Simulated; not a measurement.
**Charge state 0 of H_i (6-fold void) in BaLiF3 (Pm-3m)**

Wanted: the geometry of H_i (6-fold void) at charge 0 in BaLiF3 (Pm-3m), and the states that it brings. We take a cell of 80 host atoms with 1 H put in.

Main program and level: unnamed code; plane-wave PAW DFT, PBEsol; relaxation and single points of a defect supercell.

## (1) Starting point

The cell holds 81 atoms: 16 Ba, 16 Li, 48 F and 1 H. Its edges and angles: a = 11.197 Å, b = 11.197 Å, c = 11.197 Å, α = 60.0°, β = 60.0°, γ = 60.0°. It derives from BaLiF3 (space group Pm-3m). Nearest the centre at fractional (0.625, 0.375, 0.625): H81 at 0.00 Å, F58 at 1.98 Å, F55 at 1.98 Å, Ba52 at 1.98 Å, F76 at 1.98 Å, F77 at 1.98 Å, Ba71 at 1.98 Å, Li53 at 2.80 Å.

As a file:

```xyz
81
Lattice="0.0000 7.9172 7.9172 7.9172 0.0000 7.9172 7.9172 7.9172 0.0000" Properties=species:S:1:pos:R:3 pbc="T T T"
Ba    0.0000    0.0000    0.0000
Ba    3.9586    3.9586    3.9586
Li    1.9793    1.9793    1.9793
Li    5.9379    5.9379    5.9379
F     3.9586    1.9793    1.9793
F     0.0000    1.9793    1.9793
F     1.9793    1.9793    0.0000
F     1.9793    1.9793    3.9586
F     1.9793    0.0000    1.9793
F     1.9793    3.9586    1.9793
Ba    3.9586    3.9586    0.0000
Ba    7.9172    7.9172    3.9586
Li    5.9379    5.9379    1.9793
Li    9.8965    9.8965    5.9379
F     7.9172    5.9379    1.9793
F     3.9586    5.9379    1.9793
F     5.9379    5.9379    0.0000
F     5.9379    5.9379    3.9586
F     5.9379    3.9586    1.9793
F     5.9379    7.9172    1.9793
Ba    3.9586    0.0000    3.9586
Ba    7.9172    3.9586    7.9172
Li    5.9379    1.9793    5.9379
Li    9.8965    5.9379    9.8965
F     7.9172    1.9793    5.9379
F     3.9586    1.9793    5.9379
F     5.9379    1.9793    3.9586
F     5.9379    1.9793    7.9172
F     5.9379    0.0000    5.9379
F     5.9379    3.9586    5.9379
Ba    7.9172    3.9586    3.9586
Ba   11.8758    7.9172    7.9172
Li    9.8965    5.9379    5.9379
Li   13.8551    9.8965    9.8965
F    11.8758    5.9379    5.9379
F     7.9172    5.9379    5.9379
F     9.8965    5.9379    3.9586
F     9.8965    5.9379    7.9172
F     9.8965    3.9586    5.9379
F     9.8965    7.9172    5.9379
Ba    0.0000    3.9586    3.9586
Ba    3.9586    7.9172    7.9172
Li    1.9793    5.9379    5.9379
Li    5.9379    9.8965    9.8965
F     3.9586    5.9379    5.9379
F     0.0000    5.9379    5.9379
F     1.9793    5.9379    3.9586
F     1.9793    5.9379    7.9172
F     1.9793    3.9586    5.9379
F     1.9793    7.9172    5.9379
Ba    3.9586    7.9172    3.9586
Ba    7.9172   11.8758    7.9172
Li    5.9379    9.8965    5.9379
Li    9.8965   13.8551    9.8965
F     7.9172    9.8965    5.9379
F     3.9586    9.8965    5.9379
F     5.9379    9.8965    3.9586
F     5.9379    9.8965    7.9172
F     5.9379    7.9172    5.9379
F     5.9379   11.8758    5.9379
Ba    3.9586    3.9586    7.9172
Ba    7.9172    7.9172   11.8758
Li    5.9379    5.9379    9.8965
Li    9.8965    9.8965   13.8551
F     7.9172    5.9379    9.8965
F     3.9586    5.9379    9.8965
F     5.9379    5.9379    7.9172
F     5.9379    5.9379   11.8758
F     5.9379    3.9586    9.8965
F     5.9379    7.9172    9.8965
Ba    7.9172    7.9172    7.9172
Ba   11.8758   11.8758   11.8758
Li    9.8965    9.8965    9.8965
Li   13.8551   13.8551   13.8551
F    11.8758    9.8965    9.8965
F     7.9172    9.8965    9.8965
F     9.8965    9.8965    7.9172
F     9.8965    9.8965   11.8758
F     9.8965    7.9172    9.8965
F     9.8965   11.8758    9.8965
H     7.9172    9.8965    7.9172
```

Known beforehand: the electronic dielectric constant, 2.69, and the static one, 15.66, computed on the host (DFPT, PBEsol).

The cell's shortest repeat is 11.2 Å.

The total moment is held at 1 μB.

## (2) Geometry, PBEsol

Each atom starts 0.05 Å or so off its site in a random direction: a symmetric start keeps its symmetry, and would miss off-centre moves and Jahn–Teller distortions. Forces are taken at the zone centre alone. The electron count is odd, so at least one spin is unpaired; this run locks the moment at 1 μB.

q0_M1.relax/input.yaml

```yaml
crystal:
  lattice:
    - [0.0, 3.95861044, 3.95861044]
    - [3.95861044, 0.0, 3.95861044]
    - [3.95861044, 3.95861044, 0.0]
  atoms:
    - { symbol: Ba, position: [0.0, 0.0, 0.0] }
    - { symbol: Ba, position: [0.5, 0.5, 0.5] }
    - { symbol: Li, position: [0.25, 0.25, 0.25] }
    - { symbol: Li, position: [0.75, 0.75, 0.75] }
    - { symbol: F, position: [0.0, 0.5, 0.5] }
    - { symbol: F, position: [0.5, 0.0, 0.0] }
    - { symbol: F, position: [0.0, 0.0, 0.5] }
    - { symbol: F, position: [0.5, 0.5, 0.0] }
    - { symbol: F, position: [0.0, 0.5, 0.0] }
    - { symbol: F, position: [0.5, 0.0, 0.5] }
  supercell: [2, 2, 2]
  defects: [{ interstitial: { symbol: H, position: [0.625, 0.375, 0.625] } }]
basis:
  ecutwfc: 420
  xc_grid: 2
hamiltonian:
  xc: pbesol
kpoints:
  mp_grid: { grid: [1, 1, 1] }
magnetization:
  spin_polarized: true
  initial_magnetization: 1
  spin_locking: { lock_magnetization: hard }
scf:
  occupations: { method: fixed }
  max_iter: 60
output:
  forces: true
  charged_corrections: { epsilon: 2.69, static_epsilon: 15.66 }
relax:
  f_tol: 0.02
  max_steps: 80
  random_displacement: { amplitude: 0.05, seed: 526 }
checkpoint:
  write: "../q0_M1.relax.run"
  compress: false
  write_wavefunctions: true
  write_every: 100000
```

The run is started by

```
dft run input.yaml --threads 4 --pin off --max-ram 6594MiB --backend cpu --events-out ev --progress --plain --runs-dir out
```

Numbers of over 12 decimals in the logs are rounded to 6 here.

The log of the run:

```text
[... repeated set-up lines and file paths are left out, and long positions are rounded to six places ...]
Engine: dft, x86_64-unknown-linux-gnu
Pseudopotentials: kind: paw
Pseudopotential: Ba, paw, valence charge 10, recommended cutoff 420 eV (normal), Ba.paw
Pseudopotential: Li, paw, valence charge 3, recommended cutoff 420 eV (normal), Li.paw
Pseudopotential: F, paw, valence charge 7, recommended cutoff 420 eV (normal), F.paw
Pseudopotential: H, paw, valence charge 1, recommended cutoff 420 eV (normal), H.paw
Functional definition: PBEsol
  exchange = pbesol_x
  correlation = pbesol_c
Crystal: 81 atoms, lattice volume = 992.541 Å³
Basis set: ecut = 420 eV, 19579 PW (Γ), exchange–correlation on 150×150×150 points (8 copies of the dense FFT grid, shifted against one another)
Bands: 354, of which v1, the nominal top of the filled ones, is band 273 counted from 1 (272 counted from 0)
Symmetry: 1 space group operations
k-points: 1
Non-local potential: Ba, projectors of the file, l = 0: 3, l = 1: 2, l = 2: 2, l = 3: 2
Non-local potential: Li, projectors of the file, l = 0: 3, l = 1: 2, l = 2: 1
Non-local potential: F, projectors of the file, l = 0: 2, l = 1: 2, l = 2: 1
Non-local potential: H, projectors of the file, l = 0: 2, l = 1: 1
PAW form: soft (Blöchl's): semilocal exchange-correlation on the pseudo side does not see the compensation charge
PAW frozen core: Ba, regenerated for the run's functional, and the local potential with it (the file was generated under x = pbe(κ = 0.804, μ = 0.219515), c = pbe(β = 0.066725))
PAW frozen core: F, regenerated for the run's functional, and the local potential with it (the file was generated under x = pbe(κ = 0.804, μ = 0.219515), c = pbe(β = 0.066725))
PAW one-centre angular grid: Ba, 194 points (default); XC on 64 Gauss nodes
PAW one-centre angular grid: Li, 110 points (default); XC on 64 Gauss nodes
PAW one-centre angular grid: F, 110 points (default); XC on 64 Gauss nodes
PAW one-centre angular grid: H, 110 points (default); XC on 64 Gauss nodes
Initial density: superposition of atomic densities (chi_scale 0.1, normalization cell, long waves kept (reshape's long-wave potential 0.07 eV rms))
Starting moments: Σ|m| = 1 μB on 81 of 81 sites
Initial wavefunctions: pseudopotential atomic-orbital guess
Functional: x = pbesol(κ = 0.804, μ = 0.123457), c = pbesol(β = 0.046)
SCF iter   1: F=—  HF=-135677.541318 eV  |F-HF|=—  |Δ(HF+E_count)|=         —  Δρ=7.01e-2 (↑6.98e-2 ↓7.01e-2)  dr2=1.75e2  dr2_m=2.43e-1  M=1.000 μB ∫|m|=1.050 μB  β_m=0.30  ethr=3.10e-3  ⟨swp⟩=6.0  Hψ=2546  notcnv=0  defer=158
preconditioner: auto → Resta (q_TF=auto, 2.469 Å⁻¹)  ε∞=4.1  [insulator: Δε(μ)=0.131 eV  Ē_g=14.619 eV  n_scr=258 (ndim 8)  ℏωp=25.8 eV  f_vac=0.000  ε∞_Penn≈4.1]
spin=Collinear: Resta preconditioning applied to the charge; magnetization (m = ρ↑ − ρ↓) channel mixes plain (no charge-response kernel on spin).
SCF iter   2: F=—  HF=-135638.177171 eV  |F-HF|=—  |Δ(HF+E_count)|=    3.94e1  Δρ=2.27e-2 (↑2.27e-2 ↓2.21e-2)  dr2=2.89e1  dr2_m=1.94e-1  M=1.000 μB ∫|m|=1.138 μB  β_m=0.37  ethr=3.10e-3  ⟨swp⟩=4.0  Hψ=1227  notcnv=0  defer=159
SCF iter   3: F=—  HF=-135631.328014 eV  |F-HF|=—  |Δ(HF+E_count)|=    6.85e0  Δρ=1.09e-2 (↑1.09e-2 ↓1.07e-2)  dr2=6.55e0  dr2_m=9.01e-2  M=1.000 μB ∫|m|=1.062 μB  β_m=0.67  ethr=3.10e-3  ⟨swp⟩=3.0  Hψ=1059  notcnv=0  defer=159
SCF iter   4: F=—  HF=-135629.371576 eV  |F-HF|=—  |Δ(HF+E_count)|=    1.96e0  Δρ=4.33e-3 (↑3.66e-3 ↓4.33e-3)  dr2=3.86e-1  dr2_m=4.00e-3  M=1.000 μB ∫|m|=1.054 μB  β_m=0.65  ethr=1.20e-3  ⟨swp⟩=3.5  Hψ=1170  notcnv=0  defer=159
SCF iter   5: F=—  HF=-135629.317898 eV  |F-HF|=—  |Δ(HF+E_count)|=   5.37e-2  Δρ=1.50e-3 (↑1.50e-3 ↓1.43e-3)  dr2=5.04e-2  dr2_m=5.32e-4  M=1.000 μB ∫|m|=1.042 μB  β_m=0.72  ethr=7.08e-5  ⟨swp⟩=3.5  Hψ=1041  notcnv=0  defer=159
SCF iter   6: F=—  HF=-135629.325324 eV  |F-HF|=—  |Δ(HF+E_count)|=   7.43e-3  Δρ=2.89e-4 (↑2.89e-4 ↓2.63e-4)  dr2=2.59e-3  dr2_m=3.93e-5  M=1.000 μB ∫|m|=1.038 μB  β_m=0.81  ethr=9.25e-6  ⟨swp⟩=3.5  Hψ=1117  notcnv=0  defer=159
SCF iter   7: F=—  HF=-135629.328031 eV  |F-HF|=—  |Δ(HF+E_count)|=   2.71e-3  Δρ=1.05e-4 (↑9.98e-5 ↓1.05e-4)  dr2=2.90e-4  dr2_m=1.55e-6  M=1.000 μB ∫|m|=1.037 μB  β_m=0.82  ethr=4.74e-7  ⟨swp⟩=2.5  Hψ=1044  notcnv=0  defer=159
SCF iter   8: F=—  HF=-135629.328039 eV  |F-HF|=—  |Δ(HF+E_count)|=   7.92e-6  Δρ=6.75e-5 (↑6.65e-5 ↓6.75e-5)  dr2=1.10e-4  dr2_m=1.29e-7  M=1.000 μB ∫|m|=1.037 μB  β_m=0.72  ethr=5.32e-8  ⟨swp⟩=2.5  Hψ=1040  notcnv=0  defer=159
SCF iter   9: F=-135629.328010 eV  HF=-135629.328015 eV  |F-HF|=4.23e-6  |Δ(HF+E_count)|=   2.43e-5  Δρ=1.52e-5 (↑1.51e-5 ↓1.52e-5)  dr2=7.67e-6  dr2_m=2.40e-8  M=1.000 μB ∫|m|=1.037 μB  ethr=1.83e-9  ⟨swp⟩=4.0  Hψ=2608  notcnv=0
SCF 1 converged in 9 iterations: F = -135629.328010 eV  dr2 = 7.67e-6
  greatest PAW one-centre occupation: 1.000 electrons in one spin orbital (limit 2), on the Li atom at site 23 (counted from 0), in its partial waves of l = 0
relax step   1: F+E_penalty+E_count = -135629.32801036 eV  Δ(F+E_penalty+E_count) = +0.000e0 eV  max|allowed force component| = 2.131e0 eV/Å  Δτ_max = 0.0000 Å  (9 SCF iters, dr2 threshold 1.00e-5 eV, accepted)
[... the SCF cycles and remarks between the steps are left out from here to the last step ...]
relax step   2: F+E_penalty+E_count = -135629.91096348 eV  Δ(F+E_penalty+E_count) = -5.830e-1 eV  max|allowed force component| = 4.559e-1 eV/Å  Δτ_max = 0.1966 Å  (6 SCF iters, dr2 threshold 1.00e-4 eV, accepted)
relax step   3: F+E_penalty+E_count = -135630.20000714 eV  Δ(F+E_penalty+E_count) = -2.890e-1 eV  max|allowed force component| = 1.995e-1 eV/Å  Δτ_max = 0.2000 Å  (7 SCF iters, dr2 threshold 1.30e-5 eV, accepted)
relax step   4: F+E_penalty+E_count = -135630.24103374 eV  Δ(F+E_penalty+E_count) = -4.103e-2 eV  max|allowed force component| = 1.029e-1 eV/Å  Δτ_max = 0.1867 Å  (8 SCF iters, dr2 threshold 2.49e-6 eV, accepted)
relax step   5: F+E_penalty+E_count = -135630.25769323 eV  Δ(F+E_penalty+E_count) = -1.666e-2 eV  max|allowed force component| = 1.001e-1 eV/Å  Δτ_max = 0.1448 Å  (8 SCF iters, dr2 threshold 2.03e-6 eV, accepted)
relax step   6: F+E_penalty+E_count = -135630.27883420 eV  Δ(F+E_penalty+E_count) = -2.114e-2 eV  max|allowed force component| = 1.165e-1 eV/Å  Δτ_max = 0.1352 Å  (7 SCF iters, dr2 threshold 2.66e-6 eV, accepted)
relax step   7: F+E_penalty+E_count = -135630.28514274 eV  Δ(F+E_penalty+E_count) = -6.309e-3 eV  max|allowed force component| = 2.264e-1 eV/Å  Δτ_max = 0.2000 Å  (7 SCF iters, dr2 threshold 1.28e-5 eV, accepted)
relax step   8: F+E_penalty+E_count = -135630.28889982 eV  Δ(F+E_penalty+E_count) = -3.757e-3 eV  max|allowed force component| = 7.203e-2 eV/Å  Δτ_max = 0.0427 Å  (5 SCF iters, dr2 threshold 5.13e-5 eV, accepted)
relax step   9: F+E_penalty+E_count = -135630.29106288 eV  Δ(F+E_penalty+E_count) = -2.163e-3 eV  max|allowed force component| = 3.750e-3 eV/Å  Δτ_max = 0.0602 Å  (7 SCF iters, dr2 threshold 5.25e-7 eV, accepted)
iter 1 solved again at ethr=4.25e-12 eV; its pass at ethr=3.10e-3 eV (dr2=2.32e-8 eV) is discarded
SCF iter   1: F=—  HF=-135630.291063 eV  |F-HF|=—  |Δ(HF+E_count)|=         —  Δρ=1.10e-6 (↑1.04e-6 ↓1.10e-6)  dr2=2.32e-8  dr2_m=3.18e-9  M=1.000 μB ∫|m|=1.038 μB  β_m=0.30  ethr=4.25e-12  ⟨swp⟩=1.0  Hψ=1604  notcnv=0  defer=145
iter 2 did not close the SCF: its close was put off for a magnetic moment that had not settled (scf_convergence_deferred on its scf_iter line)
SCF iter   2: F=-135630.291063 eV  HF=-135630.291063 eV  |F-HF|=8.12e-9  |Δ(HF+E_count)|=   5.79e-9  Δρ=7.44e-7 (↑6.53e-7 ↓7.44e-7)  dr2=1.00e-8  dr2_m=1.91e-9  M=1.000 μB ∫|m|=1.038 μB  β_m=0.53  ethr=4.25e-12  ⟨swp⟩=3.0  Hψ=1546  notcnv=0
SCF iter   3: F=-135630.291063 eV  HF=-135630.291063 eV  |F-HF|=1.16e-9  |Δ(HF+E_count)|=   9.87e-9  Δρ=2.93e-7 (↑2.77e-7 ↓2.93e-7)  dr2=2.07e-9  dr2_m=2.73e-10  M=1.000 μB ∫|m|=1.038 μB  ethr=1.84e-12  ⟨swp⟩=1.0  Hψ=1757  notcnv=0
SCF 10 converged in 3 iterations: F = -135630.291063 eV  dr2 = 2.07e-9
relax step  10: F+E_penalty+E_count = -135630.29106289 eV  Δ(F+E_penalty+E_count) = -1.051e-8 eV  max|allowed force component| = 3.760e-3 eV/Å  Δτ_max = 0.0000 Å  (3 SCF iters, accepted)
NSCF: frozen V_eff on 1 k-points
the band table was solved once a step of the walk had ended and its energy, with any forces and stress, was formed, with the checks that follow a solve (3200 applications of the Hamiltonian). They found nothing against the state; [...]
SCF converged after 3 iterations
Magnetization: 1.0000 μB (273.0000 up, 272.0000 down)
Absolute magnetization: 1.0392 μB (∫|ρ↑−ρ↓|, with the PAW one-centre terms)
Spin contamination: 0.0018 ħ² per cell (⟨S²⟩ above its minimum at these occupations)
Per-site moments (μB) at R_I (Å): [(0.00012189, 1.141196), (0.000101239, 1.124545), (1.6031802809074633e-5, 0.802763), [... 78 left out ...]
Free energy (F): -135630.291063 eV
Harris-Foulkes:  -135630.291063 eV  (|F-HF|=1.16e-9)
Internal energy: -135630.291063 eV  (E = F + TS)
E sigma→0 (E₀):  -135630.291063 eV
Fermi energy:    7.934196 (↑ 7.934196, ↓ 5.086807) eV
--- Per-component energies (eV) ---
  E_band       = -2251.168476
  E_kinetic    = 13034.999390
  E_local      = -30185.822822  (includes V_loc(G=0)·N_el)
  E_nonlocal   = 3947.908331
  E_hartree    = 11118.268874
  E_xc         = -6680.467657
  E_vxc        = -7345.578304  (∫ρ·V_xc dr)
  E_paw        = -91857.573137  (= ΣΔE_a)
  E_vpaw       = -3939.310596  (= ΣTr[D̂ρ^β])
  E_aug_tail   = 0.097648  (compensation charges beyond the density's cutoff)
  E_ewald      = -35012.161867
  E_core_change = 4.460177  (= ΣΔE_core)
  E_smearing   = -0.000000  (= −TS)
  E_closure    = 0.000000  (closes the sum)
  Σ components = -135630.291063   (vs F -135630.291063, Δ=0.00e0)
--- Forces (eV/Å), atoms counted from 1 ---
  atom   1  Ba     0.00121178     0.00135321    -0.00115711
  atom   2  Ba     0.00152758    -0.00203347    -0.00286824
  [... 41 atoms left out ...]
  atom  44  Li     0.00112345     0.00010308     0.00087133
  [... 7 atoms left out ...]
  atom  52  Ba    -0.00243361    -0.00007386    -0.00032488
  atom  53  Li     0.00088653     0.00050258    -0.00028452
  [... 1 atom left out ...]
  atom  55  F     -0.00245222     0.00016775     0.00063633
  [... 2 atoms left out ...]
  atom  58  F     -0.00206466     0.00007583    -0.00068581
  [... 12 atoms left out ...]
  atom  71  Ba    -0.00195340     0.00059874    -0.00029433
  [... 1 atom left out ...]
  atom  73  Li     0.00105572    -0.00012637     0.00168747
  [... 2 atoms left out ...]
  atom  76  F     -0.00155163    -0.00029692     0.00366663
  atom  77  F      0.00224924    -0.00012929     0.00025447
  [... 3 atoms left out ...]
  atom  81  H      0.00117007    -0.00023292     0.00327046
  max |Σ_I F_I| component: 1.28e-5 eV/Å
--- Band table (eV) ---
  k-point 0 ↑: bands = ["-35.0240", "-35.0125", "-35.0122", "-35.0082", [... 346 left out ...] "16.5140", "16.5988", "16.6627", "16.6835"]
  k-point 0 ↓: bands = ["-35.0247", "-35.0125", "-35.0122", "-35.0082", [... 346 left out ...] "16.5220", "16.6099", "16.6798", "16.6990"]
--- Relaxed structure (10 steps of the walk, 10 accepted, 0 SCFs on fresh bases) ---
  F+E_penalty+E_count = -135630.29106289 eV   max|allowed force component| = 3.760e-3 eV/Å
  atoms:
    - { symbol: Ba, position: [0.001490, -0.001446, 0.002737] }
    - { symbol: Ba, position: [0.249111, 0.251260, 0.250099] }
    [... 41 atoms left out ...]
    - { symbol: Li, position: [0.877112, 0.375679, 0.372955] }
    [... 7 atoms left out ...]
    - { symbol: Ba, position: [0.754999, 0.245884, 0.765595] }
    - { symbol: Li, position: [0.623880, 0.121869, 0.626164] }
    [... 1 atom left out ...]
    - { symbol: F, position: [0.492686, 0.243582, 0.757317] }
    [... 2 atoms left out ...]
    - { symbol: F, position: [0.773589, 0.227341, 0.476444] }
    [... 12 atoms left out ...]
    - { symbol: Ba, position: [0.484482, 0.516376, 0.495083] }
    [... 1 atom left out ...]
    - { symbol: Li, position: [0.624832, 0.622723, 0.625245] }
    [... 2 atoms left out ...]
    - { symbol: F, position: [0.753912, 0.503736, 0.496192] }
    - { symbol: F, position: [0.498905, 0.500617, 0.751163] }
    [... 3 atoms left out ...]
    - { symbol: H, position: [0.669420, 0.320150, 0.580676] }
```

It took 96 s on 4 threads of Intel Xeon Platinum 8488C (Sapphire Rapids), shared host; peak memory 2.4 GiB.

The steps of the relaxation:

```csv
step,energy less that of the first step (eV),largest force component (eV/Å)
1,0.0000,2.1306
2,-0.5830,0.4559
3,-0.8720,0.1995
4,-0.9130,0.1029
5,-0.9297,0.1001
6,-0.9508,0.1165
7,-0.9571,0.2264
8,-0.9609,0.0720
9,-0.9631,0.0037
10,-0.9631,0.0038
```

The atoms that moved most (Å, from the sites as typed, ahead of the random displacement, the mean shift of all atoms taken out):

| atom | dx | dy | dz | length |
| --- | --- | --- | --- | --- |
| H81 | -0.784 | 0.000 | -0.081 | 0.788 |
| F58 | -0.365 | 0.000 | 0.009 | 0.365 |
| Ba52 | 0.092 | 0.163 | 0.009 | 0.187 |
| Ba71 | 0.092 | -0.162 | 0.008 | 0.187 |
| F55 | 0.008 | -0.001 | -0.107 | 0.107 |
| F5 | -0.010 | 0.000 | 0.102 | 0.103 |
| F56 | -0.013 | 0.000 | -0.100 | 0.101 |
| F76 | 0.001 | 0.000 | 0.062 | 0.062 |

The largest force component ends at 0.0038 eV/Å, within the tolerance of 0.02 eV/Å. The energy fell by 0.96 eV, counted from the randomly displaced start.

Neighbours of H81 at the end:

```csv
atom,distance (Å)
F58,1.563
F55,2.156
F76,2.263
Li53,2.278
Ba52,2.316
Ba71,2.316
Li44,2.407
F77,2.780
```

[end of part 1 of 2]

[Logs are printed without paths, hosts, clocks, repeated set-up lines and the standing remarks that a program may print on its own settings, such as how far it seeks lower states.]

[Hosts, paths, dates, database ids (printed as entryN), source tags and the programs' standing remarks are cut or masked in the printed files.]

[A defect's name tells the site on which it was built; relaxed atoms can leave that site.]

[For some hosts the program warned that the k-mesh of the response run may be too coarse for force constants and the static dielectric constant; such warnings are not shown here.]
